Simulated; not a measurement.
# The (100) face of PbO2 (slab Pb5O12): surface electronic structure, part 3 of 3

Wanted: the bands by layer, the work function or ionisation potential, and valence spectra of the (100) face of PbO2 (slab Pb5O12). Spin–orbit coupling is left out of the bands unless a step names it.

DFT, PBEsol, plane-wave PAW, default files, scalar-relativistic.

So far, work function, upper face (eV): step 3 (relaxing the atoms) 8.70.

## Step 4: Bands by layer (continued)

The intensity has structure finer than the step of the table below, so its rows give means over 1 eV, whole bins alone (the curve runs from -20.4 to 1.38 eV). Peaks (eV: height): O K -0.6: 99.8; O K, E along x -0.6: 104; O K, E along y -0.6: 104; O K, E along z -2.7: 54.3, -0.2: 114.

Shapes are the site's partial DOS without matrix elements, which overweights lines from ligand s bands. The intensity by emission energy less the core level's binding energy, zero at the Fermi level; means over each step; values in % of the unpolarised maximum:

```csv
emission energy less the core level's binding energy (eV),O K,"O K, E along x","O K, E along y","O K, E along z"
-19,0.162,0.143,0.143,0.199
-18,0.394,0.316,0.316,0.549
-17,0.646,0.497,0.497,0.944
-16,1.02,1.03,1.03,1.00
-15,1.40,1.54,1.54,1.14
-14,0.734,0.793,0.793,0.615
-13,0.329,0.341,0.341,0.305
-12,0.269,0.278,0.278,0.248
-11,0.325,0.338,0.338,0.297
-10,0.501,0.530,0.530,0.441
-9,1.36,1.53,1.53,1.02
-8,6.44,6.98,6.98,5.36
-7,7.79,8.06,8.06,7.24
-6,5.67,5.75,5.75,5.50
-5,10.6,10.5,10.5,10.8
-4,32.6,31.8,31.8,34.2
-3,47.6,47.9,47.9,47.1
-2,46.7,49.9,49.9,40.4
-1,85.6,90.7,90.7,75.3
0,49.7,40.4,40.4,61.8
```

Table of broadened DOS, unweighted empty DOS by E, zero at the Fermi level; read off at these points:

E (eV), broadened DOS, unweighted empty DOS (states/eV/cell) and a bar:
```
    -0.93       0.00 
    -0.62       0.03 
    -0.42       0.39 ##
    -0.12       3.50 ################
    -0.03       5.02 #######################
     0.07       6.07 ############################
     0.17       6.26 #############################
     0.38       4.53 #####################
     0.57       2.45 ###########
     0.88       1.16 #####
     1.07       1.17 #####
     1.38       2.04 #########
     1.57       3.09 ##############
     1.88       4.79 ######################
     2.08       5.84 ###########################
     2.27       6.49 ##############################
     2.38       6.47 ##############################
     2.58       5.92 ###########################
     2.88       4.87 ######################
     3.08       3.14 ###############
     3.38       0.59 ###
     3.58       0.09 
     3.88       0.00 
     4.08       0.00 
     4.38       0.00 
     4.58       0.00 
     4.88       0.00 
     5.08       0.02 
     5.38       0.18 #
     5.58       0.47 ##
     5.88       1.37 ######
     6.08       2.15 ##########
     6.38       3.04 ##############
```

Recipe: projected DOS times atomic cross section and asymmetry factor (unpolarised light, 60° from the beam), occupied states only, Fermi edge at 300 K, a Lorentzian width of 0.1 eV growing by 0.05 eV per eV of binding energy, and a resolution of 0.15 eV. Each atom is damped by exp[−depth/(λ cos θ)], θ = 0° from the normal, λ from the universal curve. Curves are cut 10 eV under the photon energy, above any shell that the free atom's threshold puts out of reach, or at the lower edge of the window: 11.2 eV at 21.2 eV, 20.4 eV at 40.8 eV, 20.4 eV at 1486.7 eV, 20.4 eV at 5414.7 eV and 20.4 eV at 8047.8 eV. Matrix elements of the solid and inelastic losses aren't modelled, nor non-dipole terms, which matter above 3 keV.

Share of each shell in the spectrum's area (%), by photon energy:

```csv
shell,21.2 eV,40.8 eV,1486.7 eV,5414.7 eV,8047.8 eV
O 2s,0.0,3.4,10.4,5.1,4.6
O 2p,96.4,33.2,1.7,0.2,0.1
Pb 6s,0.9,0.0,1.4,3.0,4.4
Pb 6p,2.6,0.3,0.9,1.8,2.5
Pb 5d,0.0,63.0,85.7,89.9,88.3
```

Cross sections used, in Mb an electron:

```csv
shell,21.2 eV,40.8 eV,1486.7 eV,5414.7 eV,8047.8 eV
O 2s,-,0.40,9.4e-4,2.4e-5,7.3e-6
O 2p,2.7,1.6,6.3e-5,4.6e-7,9.4e-8
Pb 6s,0.31,0.029,4.9e-4,5.5e-5,2.6e-5
Pb 6p,0.99,0.16,2.8e-4,3.0e-5,1.3e-5
Pb 5d,-,4.5,0.0037,2.0e-4,6.5e-5
```

Regions along c: top from 18.4 to 24.3 Å, middle from 11.9 to 15.6 Å.

States with weight above 0.08 nearest the zero at (½,0) of the zone, within the window kept, -8.0 to 2.1 eV (levels that the program groups as degenerate share a row):

```csv
E (eV),"weight, total","weight, top","weight, middle"
-0.45,1.00,0.01,0.37
-0.39,2.00,0.61,0.11
-0.32,1.00,0.09,0.39
-0.23,1.00,0.23,0.07
-0.23,1.00,0.01,0.33
-0.17,1.00,0.17,0.51
-0.15,1.00,0.01,0.56
-0.01,2.00,0.38,0.48
0.06,1.00,0.28,0.01
0.06,1.00,0.26,0.05
```

States with weight above 0.08 nearest the zero at Γ of the zone, within the window kept, -8.0 to 2.1 eV (levels that the program groups as degenerate share a row):

```csv
E (eV),"weight, total","weight, top","weight, middle"
-0.84,2.00,0.12,0.61
-0.69,1.00,0.13,0.52
-0.54,2.00,0.19,0.46
-0.36,2.00,0.15,1.17
-0.19,1.00,0.24,0.16
0.06,2.00,0.84,0.02
0.07,2.00,0.80,0.06
0.07,1.00,0.38,0.02
0.12,1.00,0.34,0.07
0.46,1.00,0.24,0.22
```

The largest force component on a free atom is 0.006 eV/Å, so the atoms are at rest for these settings too. At the Fermi level the DOS is 17.29 states/eV a cell, and on the broadened curves O 2p holds 98 % of the total there.

## Step 5: Density and potential on the grid

The density, the localisation function and the potential are written on the grid, to look at the bonding.

File input.yaml:

```yaml
crystal:
  lattice:
    - [3.8211937318, 0.0, 0.0]
    - [-3.8211937318, 3.8211937318, 0.0]
    - [0.0, 0.0, 27.50996]
  atoms:
    - { symbol: O, position: [0.5, 0.5, 0.736719146] }
    - { symbol: O, position: [0.5, 1.0, 0.736719146] }
    - { symbol: Pb, position: [1.0, 0.5, 0.6963320137] }
    - { symbol: O, position: [0.5, 1.0, 0.6438045376] }
    - { symbol: O, position: [0.5, 0.5, 0.6438045376] }
    - { symbol: Pb, position: [1.0, 1.0, 0.5978199202] }
    - { symbol: O, position: [0.5, 0.5, 0.549109341] }
    - { symbol: O, position: [0.5, 1.0, 0.549109341] }
    - { symbol: Pb, position: [1.0, 0.5, 0.5] }
    - { symbol: O, position: [0.5, 1.0, 0.450890659] }
    - { symbol: O, position: [0.5, 0.5, 0.450890659] }
    - { symbol: Pb, position: [1.0, 1.0, 0.4021800798] }
    - { symbol: O, position: [0.5, 0.5, 0.3561954624] }
    - { symbol: O, position: [0.5, 1.0, 0.3561954624] }
    - { symbol: Pb, position: [1.0, 0.5, 0.3036679863] }
    - { symbol: O, position: [0.5, 1.0, 0.263280854] }
    - { symbol: O, position: [0.5, 0.5, 0.263280854] }
kpoints:
  mp_grid: { grid: [14, 14, 1] }
scf:
  occupations: { method: fermi_dirac, width: 0.05 }
  n_extra_bands: 14
hamiltonian:
  xc: pbesol
  pseudopotentials: { kind: paw }
output:
  forces: true
  write_density: true
  write_potential: true
  elf: true
  volumetric_format: npy
```

Command:

```console
$ dft run input.yaml --threads 4 --pin off --max-ram 14336MiB --backend cpu --events-out ev --progress --plain --runs-dir out
```

Numbers of over 12 decimals in the logs are rounded to 6 here.

The program printed:

```text
[...]
Crystal: 17 atoms, lattice volume = 401.687 Å³
Basis set: ecut = 420 eV, 7819 PW (Γ), exchange–correlation on 54×80×384 points (8 copies of the dense FFT grid, shifted against one another)
Bands: 85, of which v1, the nominal top of the filled ones, is band 71 counted from 1 (70 counted from 0)
Symmetry: 16 space group operations
[...]
k-points: 36 of 196
[...]
SCF iter   1: F=—  HF=-65479.439654 eV  |F-HF|=—  |Δ(HF+E_count)|=         —  Δρ=1.70e-2  dr2=2.04e0  ethr=1.77e-3  ⟨swp⟩=8.5  Hψ=15211  notcnv=0  defer=101
[...]
SCF iter  12: F=-65479.247406 eV  HF=-65479.247406 eV  |F-HF|=2.77e-8  |Δ(HF+E_count)|=   1.94e-7  Δρ=1.32e-6  dr2=1.30e-8  ethr=7.04e-11  ⟨swp⟩=25.4  Hψ=31583  notcnv=0
SCF 1 converged in 12 iterations: F = -65479.247406 eV  dr2 = 1.30e-8
[...]
SCF converged after 12 iterations
Free energy (F): -65479.247406 eV
[...]
Internal energy: -65479.099345 eV  (E = F + TS)
E sigma→0 (E₀):  -65479.173376 eV
Entropy (-TS):   -0.148061 eV (-8.709 meV/atom)
Fermi energy:    0.645618 eV
[...]
--- Forces (eV/Å), atoms counted from 1 ---
  atom   1  O      0.00000000     0.00000000     0.00455508
  atom   2  O      0.00000000     0.00000000     0.00455508
  atom   3  Pb     0.00000000     0.00000000    -0.00466483
  atom   4  O      0.00000000     0.00000000     0.00041262
  atom   5  O      0.00000000     0.00000000     0.00041262
  atom   6  Pb     0.00000000     0.00000000     0.00621627
  atom   7  O      0.00000000     0.00000000    -0.33015469
  atom   8  O      0.00000000     0.00000000    -0.33015469
  atom   9  Pb     0.00000000    -0.00000000     0.00000000
  atom  10  O      0.00000000     0.00000000     0.33015469
  atom  11  O      0.00000000     0.00000000     0.33015469
  atom  12  Pb     0.00000000     0.00000000    -0.00621627
  atom  13  O      0.00000000     0.00000000    -0.00041262
  atom  14  O      0.00000000     0.00000000    -0.00041262
  atom  15  Pb     0.00000000     0.00000000     0.00466483
  atom  16  O      0.00000000     0.00000000    -0.00455508
  atom  17  O      0.00000000    -0.00000000    -0.00455508
  max |Σ_I F_I| component: 1.73e-18 eV/Å
--- Band table (eV; the first three rows and the last of 36) ---
  k-point 0: bands = [... 67 lower, 0.4516, 0.7050, 0.7050, 0.7127, 0.7127, 0.7191, 0.7659, 1.1017, ... 10 higher]
  k-point 1: bands = [... 67 lower, 0.6009, 0.6140, 0.6216, 0.6783, 0.6860, 0.7102, 0.7628, 1.2852, ... 10 higher]
  k-point 2: bands = [... 67 lower, 0.3730, 0.3869, 0.6010, 0.6081, 0.6790, 0.7448, 1.0228, 1.6943, ... 10 higher]
  k-point 35: bands = [... 67 lower, 0.6392, 0.6392, 0.7002, 0.7080, 1.2961, 1.2961, 2.3837, 2.7726, ... 10 higher]
```

The job ended after 29 s (4 threads of Arm Neoverse V2, shared host; peak memory 1.6 GiB; 1.8 min of CPU time).

ELF in the ca plane at fractional y = 0.500, with atoms of O and Pb within 0.2 Å of it. It is the smooth field of the valence electrons, not physical close to the nuclei.

Ten even steps from '0' (0.00) to '9' (0.85), each cell a mean:
```
00000000000000000001330013210000001330013200
00000000000000000011233233221000012233232221
00000000000000001356642223676300367532324775
00000000000000013699995127999611799962148998
00000000000000014897587138748712884883169569
00000000000000014798796138879612887882159779
00000000000000002579873225998411589842137997
00000000000000000123323332344100244323332343
00000000000000000001231123210000001231123210
00000000000000000001320003210000001320013200
```
Columns run along c (16.0 Å, from fractional 0.00 to 0.58 of the cell), rows up along a (3.8 Å). Atoms in or near the plane, at fractional coordinates: O at (0.55, 0.50), Pb at (0.50, 0.00), O at (0.45, 0.50), O at (0.36, 0.50), Pb at (0.30, 0.00), O at (0.26, 0.50).

Electrostatic potential energy in the ca plane at fractional y = 0.500, with atoms of O and Pb within 0.2 Å of it. With pseudopotentials it is smooth inside the atoms' cores, unlike the true potential.

Ten even steps from '0' (-41 eV) to '9' (9 eV), each cell a mean:
```
99999999999999999998501312789999988401202789
99999999999999999998730015889999998730015889
99999999999999999998876568889999988876568889
99999999999999999983258887325899842488886226
99999999999999999950018985001799600068983003
99999999999999999961028886102899710178884004
99999999999999999996577788657999975787787668
99999999999999999998863247899999998752247889
99999999999999999998610103789999998610103789
99999999999999999998502411689999988403411689
```
Columns run along c (16.0 Å, from fractional 0.00 to 0.58 of the cell; values clipped at the 3rd and 97th percentile), rows up along a (3.8 Å). Atoms in or near the plane, at fractional coordinates: O at (0.55, 0.50), Pb at (0.50, 0.00), O at (0.45, 0.50), O at (0.36, 0.50), Pb at (0.30, 0.00), O at (0.26, 0.50).

Valence density in the ca plane at fractional y = 0.500, with atoms of O and Pb within 0.2 Å of it. It is the smooth field of the valence electrons, not physical close to the nuclei.

Ten even steps from '0' (0.00 × 1e0 e/Å³) to '9' (9.36 × 1e0 e/Å³), each cell a mean:
```
00000000000000000000026741000000000026741000
00000000000000000000002210000000000012210000
00000000000000000000000000000000000000000000
00000000000000000002310000231000023200001321
00000000000000000015730001573000147410002662
00000000000000000014520001452000035310002551
00000000000000000001100000110000001100000110
00000000000000000000001100000000000001100000
00000000000000000000014531000000000014520000
00000000000000000000027951000000000038951000
```
Columns run along c (16.0 Å, from fractional 0.00 to 0.58 of the cell), rows up along a (3.8 Å). Atoms in or near the plane, at fractional coordinates: O at (0.55, 0.50), Pb at (0.50, 0.00), O at (0.45, 0.50), O at (0.36, 0.50), Pb at (0.30, 0.00), O at (0.26, 0.50).

## Step 6: Constant-energy maps

Analysers record intensity over the zone at fixed energy, so the same weights are taken on a square grid of wave vectors.

input.yaml, as its differences from that of step 5:

```diff
@@ -33,5 +33,20 @@
   forces: true
-  write_density: true
   write_potential: true
-  elf: true
-  volumetric_format: npy
+  volumetric_format: []
+  eigenstates:
+    kpoints:
+      - [0.1230306, 0.0, 0.0]
+      - [0.2326518, -0.1096212, 0.0]
+      - [0.3422729, -0.2192424, 0.0]
+      - [0.4518941, -0.3288635, 0.0]
+      - [-0.4384847, -0.4384847, 0.0]
+      - [-0.3288635, 0.4518941, 0.0]
+      # [... 37 more points ...]
+      - [0.0, -0.1096212, 0.0]
+      - [0.0, 0.0, 0.0]
+    e_range: [-3.0, 1.5]
+    unfold:
+      supercell_matrix: [[1, 0, 0], [0, 1, 0], [0, 0, 1]]
+      layers:
+        axis: 3
+        edges: [0.117879, 0.329931, 0.433348, 0.566652, 0.670067, 0.88212]
```

The program printed:

```text
[...]
Crystal: 17 atoms, lattice volume = 401.687 Å³
Basis set: ecut = 420 eV, 7819 PW (Γ), exchange–correlation on 54×80×384 points (8 copies of the dense FFT grid, shifted against one another)
Bands: 85, of which v1, the nominal top of the filled ones, is band 71 counted from 1 (70 counted from 0)
Symmetry: 16 space group operations
[...]
k-points: 36 of 196
[...]
SCF iter   1: F=—  HF=-65479.439654 eV  |F-HF|=—  |Δ(HF+E_count)|=         —  Δρ=1.70e-2  dr2=2.04e0  ethr=1.77e-3  ⟨swp⟩=8.5  Hψ=15211  notcnv=0  defer=101
[...]
SCF iter  12: F=-65479.247406 eV  HF=-65479.247406 eV  |F-HF|=2.77e-8  |Δ(HF+E_count)|=   1.94e-7  Δρ=1.32e-6  dr2=1.30e-8  ethr=7.04e-11  ⟨swp⟩=25.4  Hψ=31583  notcnv=0
SCF 1 converged in 12 iterations: F = -65479.247406 eV  dr2 = 1.30e-8
[...]
SCF converged after 12 iterations
Free energy (F): -65479.247406 eV
[...]
Internal energy: -65479.099345 eV  (E = F + TS)
E sigma→0 (E₀):  -65479.173376 eV
Entropy (-TS):   -0.148061 eV (-8.709 meV/atom)
Fermi energy:    0.645618 eV
[...]
--- Forces (eV/Å), atoms counted from 1 ---
  atom   1  O      0.00000000     0.00000000     0.00455508
  atom   2  O      0.00000000     0.00000000     0.00455508
  atom   3  Pb     0.00000000     0.00000000    -0.00466483
  atom   4  O      0.00000000     0.00000000     0.00041262
  atom   5  O      0.00000000     0.00000000     0.00041262
  atom   6  Pb     0.00000000     0.00000000     0.00621627
  atom   7  O      0.00000000     0.00000000    -0.33015469
  atom   8  O      0.00000000     0.00000000    -0.33015469
  atom   9  Pb     0.00000000    -0.00000000     0.00000000
  atom  10  O      0.00000000     0.00000000     0.33015469
  atom  11  O      0.00000000     0.00000000     0.33015469
  atom  12  Pb     0.00000000     0.00000000    -0.00621627
  atom  13  O      0.00000000     0.00000000    -0.00041262
  atom  14  O      0.00000000     0.00000000    -0.00041262
  atom  15  Pb     0.00000000     0.00000000     0.00466483
  atom  16  O      0.00000000     0.00000000    -0.00455508
  atom  17  O      0.00000000    -0.00000000    -0.00455508
  max |Σ_I F_I| component: 1.73e-18 eV/Å
--- Band table (eV; the first three rows and the last of 36) ---
  k-point 0: bands = [... 67 lower, 0.4516, 0.7050, 0.7050, 0.7127, 0.7127, 0.7191, 0.7659, 1.1017, ... 10 higher]
  k-point 1: bands = [... 67 lower, 0.6009, 0.6140, 0.6216, 0.6783, 0.6860, 0.7102, 0.7628, 1.2852, ... 10 higher]
  k-point 2: bands = [... 67 lower, 0.3730, 0.3869, 0.6010, 0.6081, 0.6790, 0.7448, 1.0228, 1.6943, ... 10 higher]
  k-point 35: bands = [... 67 lower, 0.6392, 0.6392, 0.7002, 0.7080, 1.2961, 1.2961, 2.3837, 2.7726, ... 10 higher]
```

It took 52 s on 4 threads; peak memory 1.6 GiB.

A(k, E = +0.00 eV), top over kx and ky. Zero: Fermi level; centre [0, 0, 0]; axes [1, 0, 0], [0, 1, 0].

Ten even steps from '_' (0.90 eV⁻¹) to '@' (3.75 eV⁻¹):
```
++++==....==++++%%++++==....==++++
++::::----::--++--++--::----::::++
==::..::::..----..----..::::..::==
..--::====::==..__..==::====::--..
..--::====::==..__..==::====::--..
==::..::::..----..----..::::..::==
++----====----++==++----====----++
++++--....--++++%%++++--....--++++
%%--..____..==%%@@%%==..____..--%%
++++--....--++++%%++++--....--++++
++----====----++==++----====----++
==::..::::..----..----..::::..::==
..--::====::==..__..==::====::--..
..--::====::==..__..==::====::--..
==::..::::..----..----..::::..::==
++::::----::--++--++--::----::::++
++++==....==++++%%++++==....==++++
```
Columns: kx (Å⁻¹) from -1.44 to 1.44; rows upwards: ky (Å⁻¹) from -1.44 to 1.44.

A(k, E = -0.50 eV), top over kx and ky. Zero: Fermi level; centre [0, 0, 0]; axes [1, 0, 0], [0, 1, 0].

Ten even steps from '_' (1.10 eV⁻¹) to '@' (2.55 eV⁻¹):
```
##..::++++::..%%::%%..::++++::..##
..__::++++..__::@@::__..++++::__..
::::@@--==%%..::@@::..%%==--@@::::
++++--::::==++######++==::::--++++
++++==::::++==**##**==++::::==++++
::..%%==++##..::@@::..##++==%%..::
..__..++==..__::@@::__..==++..__..
%%::::##**::::##..##::::**##::::%%
::@@@@####@@@@......@@@@####@@@@::
%%::::##**::::##..##::::**##::::%%
..__..++==..__::@@::__..==++..__..
::..%%==++##..::@@::..##++==%%..::
++++==::::++==**##**==++::::==++++
++++--::::==++######++==::::--++++
::::@@--==%%..::@@::..%%==--@@::::
..__::++++..__::@@::__..++++::__..
##..::++++::..%%::%%..::++++::..##
```
Columns: kx (Å⁻¹) from -1.44 to 1.44; rows upwards: ky (Å⁻¹) from -1.44 to 1.44.

In the map at +0.00 eV the intensity peaks 0.00 Å⁻¹ from the map's centre (the map runs past the first zone), and 97 % of the points pass 30 % of that peak; the grid step of 0.18 Å⁻¹ is coarse against sharp contours.

## Step 7: Outcome

```json
{
 "work function": "8.70 eV"
}
```

The Fermi level of the (100) face of PbO2 (slab Pb5O12) lies 8.70 eV below the vacuum. Only the strongest levels a point were stored, too few to count surface states. At 21.2 eV the valence spectrum has its highest listed peaks within 10.8 eV at 0.5 eV (O 2p) and 2.8 eV (O 2p). At 1486.7 eV the valence spectrum has its highest listed peaks within 13 eV at 0.8 eV (O 2p) and 2.8 eV (mixed, O 2p leading), and the deeper Pb 5d line at 15.3 eV is higher still (without the spin–orbit splitting that a measurement shows). The shell named is the one with most of the intensity, cross sections included, not always the one with most states there. The structure comes from a computed Materials Project entry, not from a measurement. Semilocal functionals put filled localised shells such as Pb 5d too near the top of the filled states. Spin–orbit coupling is left out, which matters for the heavy atoms here. The slab's own atoms span 13.0 Å, so bulk bands appear as a few quantum-well levels, and states of the two faces can mix.

[Logs are printed without paths, hosts, clocks, repeated set-up lines and the standing remarks that a program may print on its own settings, such as how far it seeks lower states.]

[Hosts, paths, dates, database ids (printed as entryN), source tags and the programs' standing remarks are cut or masked in the printed files.]

[Maps of the electrostatic potential energy from the program leave out the sawtooth potential of an applied field or a dipole correction, so their vacuum need not be flat; work functions include it.]
